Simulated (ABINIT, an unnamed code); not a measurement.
# BP (P6_3mc): bands and cutoff in G0W0 with ABINIT, part 2 of 2

What does each rung of G0W0 on BP (P6_3mc) buy?

ABINIT 10.8.3.22 (patched build); LDA and many-body steps on it, plane waves. Known limits of the many-body steps: not at the basis limit; coarse k mesh.

So far. Step 3 (Screening, 3×3×2 mesh, 21 bands, screening to 62.6 eV): Local fields lower ε∞ by 7 %. On a Γ-centred mesh this coarse the value itself is usually too large, while a short band sum pulls it down. Step 4 (21 bands, 62.6 eV): The gap on the mesh goes from 0.92 eV to 1.52 eV, a correction of +0.60 eV.

### Step 6. 51 bands, 114.3 eV

This step: G0W0 on LDA, plane waves, norm-conserving pseudopotentials.

run.abi reads:

```
acell 3*1.0 Angstrom
rprim 
  3.188315636131 0.000000000018 0.000000000000
  -1.594157818081 2.761162336164 0.000000000000
  0.000000000000 0.000000000000 5.290073530000
ntypat 2
znucl 5 15
natom 4
typat 1 1 2 2
xred 
  0.666666666667 0.333333333333 0.500407340000
  0.333333333333 0.666666666667 0.000407340000
  0.666666666667 0.333333333333 0.874592660000
  0.333333333333 0.666666666667 0.374592660000
pp_dirpath "pseudos"
pseudos "B.upf, P.upf"
ecut 34
ngkpt 3 3 2
nshiftk 1
shiftk 0 0 0
kptopt 1
chksymbreak 0
istwfk *1
occopt 1
irdwfk 1
optdriver 4
nband 51
gwcalctyp 0
ecutsigx 34
symsigma 1
nkptgw 2
kptgw 
  0.0000000000 0.0000000000 0.0000000000
  0.3333333333 0.3333333333 0.0000000000
bdgw 
  7 10
  6 11
ecuteps 4.2
irdscr 1
ppmodel 1
indata_prefix "in"
outdata_prefix "out"
tmpdata_prefix "tmp"
```

Launch:

```
$ abinit run.abi > log
```

Numbers of over 12 decimals in the logs are rounded to 6 here.

Log:

```text
.Version 10.8.3.22 of ABINIT. v10.8.2 released Aug 2026.

 Symmetries : space group P6_3 m c (#186); Bravais hP (primitive hexag.)
[... echo of the input left out ...]
== DATASET  1 ==================================================================
-   mpi_nproc: 1, omp_nthreads: -1 (-1 if OMP is not activated)

--- !DatasetInfo
iteration_state: {dtset: 1, }
dimensions: {natom: 4, nkpt: 6, mband: 51, nsppol: 1, nspinor: 1, nspden: 1, mpw: 2994, }
cutoff_energies: {ecut:  34.0, pawecutdg:  -1.0, }
electrons: {nelect:   1.60000000E+01, charge:   0.00000000E+00, occopt:   1.00000000E+00, tsmear:   1.00000000E-02, }

 SIGMA: Calculation of the GW corrections

 Based on a program developped by R.W. Godby, V. Olevano, G. Onida, and L. Reining.
 Incorporated in ABINIT by V. Olevano, G.-M. Rignanese, and M. Torrent.
.Using double precision arithmetic ; gwpc =  8

[... cell and pseudopotentials left out ...]
--------------------------------------------------------------------------------

 ==== K-mesh for the wavefunctions ====
 Number of points in the irreducible wedge :     6
[... list of points left out ...]
 Together with 12 symmetry operations and time-reversal symmetry
 yields    18 points in the full Brillouin Zone.

 ==== Q-mesh for screening function ====
 Number of points in the irreducible wedge :     6
[... list of points left out ...]
 Together with 12 symmetry operations and time-reversal symmetry
 yields    18 points in the full Brillouin Zone.

 vcoul_init : cutoff-mode = AUXILIARY_FUNCTION
 q-points for optical limit:   1
     1)      0.000010    0.000020    0.000030
 setmesh: FFT mesh size selected  =    27x   27x   54
          total number of points  =        39366

 Number of electrons calculated from density =   16.0000; Expected =   16.0000
[...]
number of omega for Sigma on real axis              0
 max omega for Sigma on real axis  [eV]           0.00
 zcut for avoiding poles [eV]                     0.10

 EPSILON^-1 parameters (SCR file):
 dimension of the eps^-1 matrix on file            135
 dimension of the eps^-1 matrix used               135
 number of plane-waves for wavefunctions          2973
 number of bands                                    51
 number of q-points in IBZ                           6
 number of frequencies                               2
 number of real frequencies                          1
 number of imag frequencies                          1

 matrix elements of self-energy operator (all in [eV])

 Perturbative Calculation

--- !SelfEnergy_ee
iteration_state: {dtset: 1, }
kpoint     : [   0.000,    0.000,    0.000, ]
spin       : 1
KS_gap     :    2.730
QP_gap     :    3.547
Delta_QP_KS:    0.817
data: !SigmaeeData |
     Band     E0 <VxcDFT>   SigX SigC(E0)      Z dSigC/dE  Sig(E)    E-E0       E
        7   7.603 -13.385 -15.355   1.987   0.797  -0.255 -13.371   0.014   7.617
        8   7.603 -13.385 -15.355   1.987   0.797  -0.255 -13.371   0.014   7.617
        9  10.332 -11.841  -6.800  -4.003   0.801  -0.249 -11.009   0.831  11.164
[...]
--- !SelfEnergy_ee
iteration_state: {dtset: 1, }
kpoint     : [   0.333,    0.333,    0.000, ]
spin       : 1
KS_gap     :    5.738
QP_gap     :    6.642
Delta_QP_KS:    0.903
data: !SigmaeeData |
     Band     E0 <VxcDFT>   SigX SigC(E0)      Z dSigC/dE  Sig(E)    E-E0       E
[...]
10  14.875 -12.471  -5.829  -5.265   0.775  -0.290 -11.404   1.068  15.943
       11  14.875 -12.471  -5.829  -5.265   0.775  -0.290 -11.404   1.068  15.943

== END DATASET(S) ==============================================================
================================================================================

 -outvars: echo values of variables after computation  --------
           etotal      0.0000000000E+00
            nband          51
             nkpt           6
          spgroup         186
 [... the other variables as echoed above ...]

 Calculation completed.
```

This step gave:

```
G0W0 gap on the points computed              : 1.623 eV
starting gap on the mesh                     : 0.9249 eV
k of the valence top                         : 0, 0, 0
k of the conduction bottom                   : 0.3333, 0.3333, 0
Z at the valence top                         : 0.797
Z at the conduction bottom                   : 0.818
least direct G0W0 gap on the computed points : 3.547 eV
```

Against G0W0 in ABINIT (3×3×2 mesh, 21 bands, screening to 62.6 eV, Godby-Needs plasmon pole), the gap moves by +0.101 eV.

### Step 7. Screening, 3×3×2 mesh, 113 bands, screening to 176.9 eV

This step: RPA screening on LDA, plane waves, norm-conserving pseudopotentials.

run.abi: that of step 6 with these lines changed.

```diff
@@ -25,17 +25,8 @@
 irdwfk 1
-optdriver 4
-nband 51
-gwcalctyp 0
-ecutsigx 34
-symsigma 1
-nkptgw 2
-kptgw 
-  0.0000000000 0.0000000000 0.0000000000
-  0.3333333333 0.3333333333 0.0000000000
-bdgw 
-  7 10
-  6 11
-ecuteps 4.2
-irdscr 1
-ppmodel 1
+optdriver 3
+nband 113
+ecuteps 6.5
+inclvkb 2
+awtr 1
+symchi 1
 indata_prefix "in"
```

Launch:

```
$ abinit run.abi > log
```

Log:

```text
.Version 10.8.3.22 of ABINIT. v10.8.2 released Aug 2026.

 Symmetries : space group P6_3 m c (#186); Bravais hP (primitive hexag.)
[... echo of the input left out ...]
== DATASET  1 ==================================================================
-   mpi_nproc: 1, omp_nthreads: -1 (-1 if OMP is not activated)

--- !DatasetInfo
iteration_state: {dtset: 1, }
dimensions: {natom: 4, nkpt: 6, mband: 113, nsppol: 1, nspinor: 1, nspden: 1, mpw: 2994, }
cutoff_energies: {ecut:  34.0, pawecutdg:  -1.0, }
[...]
--------------------------------------------------------------------------------
[... chi0 elements left out ...]
 For q-point:  0.000010 0.000020 0.000030
  dielectric constant =  12.9360
  dielectric constant without local fields =  14.2875

  Average fulfillment of the sum rule on Im[epsilon] for q-point    1 :     85.11  [%]
[... wings left out ...]
  q-point number  2        q = ( 0.333333, 0.000000, 0.000000) [r.l.u.]
--------------------------------------------------------------------------------
[... chi0 elements left out ...]
  Average fulfillment of the sum rule on Im[epsilon] for q-point    2 :     87.77  [%]

 [... 4 further q-points ...]
```

Numbers from this step:

| Property | Result |
| --- | --- |
| ε∞ with local fields, on this mesh, along the program's q direction | 12.94 |
| the same without local fields | 14.29 |
| plasma frequency | 21.77 eV |
| plane waves in the screening matrix | 245 |

### Step 8. 113 bands, 176.9 eV

This step: G0W0 on LDA, plane waves, norm-conserving pseudopotentials.

run.abi: that of step 7 with these lines changed.

```diff
@@ -25,8 +25,17 @@
 irdwfk 1
-optdriver 3
+optdriver 4
 nband 113
+gwcalctyp 0
+ecutsigx 34
+symsigma 1
+nkptgw 2
+kptgw 
+  0.0000000000 0.0000000000 0.0000000000
+  0.3333333333 0.3333333333 0.0000000000
+bdgw 
+  7 10
+  6 11
 ecuteps 6.5
-inclvkb 2
-awtr 1
-symchi 1
+irdscr 1
+ppmodel 1
 indata_prefix "in"
```

Launch:

```
$ abinit run.abi > log
```

Log:

```text
.Version 10.8.3.22 of ABINIT. v10.8.2 released Aug 2026.

 Symmetries : space group P6_3 m c (#186); Bravais hP (primitive hexag.)
[... echo of the input left out ...]
== DATASET  1 ==================================================================
-   mpi_nproc: 1, omp_nthreads: -1 (-1 if OMP is not activated)

--- !DatasetInfo
iteration_state: {dtset: 1, }
dimensions: {natom: 4, nkpt: 6, mband: 113, nsppol: 1, nspinor: 1, nspden: 1, mpw: 2994, }
cutoff_energies: {ecut:  34.0, pawecutdg:  -1.0, }
[...]
Band     E0 <VxcDFT>   SigX SigC(E0)      Z dSigC/dE  Sig(E)    E-E0       E
[...]
10  14.875 -12.471  -5.829  -5.812   0.773  -0.294 -11.830   0.641  15.517
       11  14.875 -12.471  -5.829  -5.812   0.773  -0.294 -11.830   0.641  15.517

== END DATASET(S) ==============================================================
================================================================================

 -outvars: echo values of variables after computation  --------
           etotal      0.0000000000E+00
            nband         113
             nkpt           6
          spgroup         186
 [... the other variables as echoed above ...]

 Calculation completed.
```

Numbers from this step:

```
G0W0 gap on the points computed              : 1.731 eV
starting gap on the mesh                     : 0.9249 eV
k of the valence top                         : 0, 0, 0
k of the conduction bottom                   : 0.3333, 0.3333, 0
least direct G0W0 gap on the computed points : 3.588 eV
```

Against G0W0 in ABINIT (3×3×2 mesh, 51 bands, screening to 114.3 eV, Godby-Needs plasmon pole), the gap moves by +0.108 eV.

### Step 9. Side by side

```tsv
run	mesh	bands	screening cutoff (eV)	DFT gap (eV)	gap on the mesh (eV)	direct (eV)	ε∞ used
21 bands, 62.6 eV	3×3×2	21	62.6	0.925	1.522	3.600	13.29
51 bands, 114.3 eV	3×3×2	51	114.3	0.925	1.623	3.547	12.92
113 bands, 176.9 eV	3×3×2	113	176.9	0.925	1.731	3.588	12.94
```

### Step 10. What came out

```json
{"21 bands, 62.6 eV": "1.522 eV", "51 bands, 114.3 eV": "1.623 eV", "113 bands, 176.9 eV": "1.731 eV", "known limits": "not at the basis limit; coarse k mesh"}
```

From the first rung to the last the gap moves by +0.21 eV. The steps are not yet shrinking, so no limit is drawn. In the G0W0 runs levels were corrected at 2 k points alone, so a gap called «on the mesh» is the least over those, and an edge elsewhere would be missed. The 3×3×2 mesh is coarse for this cell, which bears on the long-range parts of exchange and screening.

[Paths, hosts, dates, memory and timing lines, banners, echoed tables and standing remarks are left out of the program output.]

[Logs are printed without paths, hosts, clocks, repeated set-up lines and the standing remarks that a program may print on its own settings, such as how far it seeks lower states.]

[Runs of the session that timed out or met a known fault of the program may be left out.]

[Hosts, paths, dates, database ids (printed as entryN), source tags and the programs' standing remarks are cut or masked in the printed files.]

[G0W0 gaps are taken among the corrected bands and points alone; a level outside them can change the order at an edge.]

[Where the unnamed code stands beside ABINIT at settings called matched, ABINIT's density can come from a denser mesh and the files from another edition; pairs whose starting gaps differed by over 0.03 eV were left out, so agreement reads better than it is.]
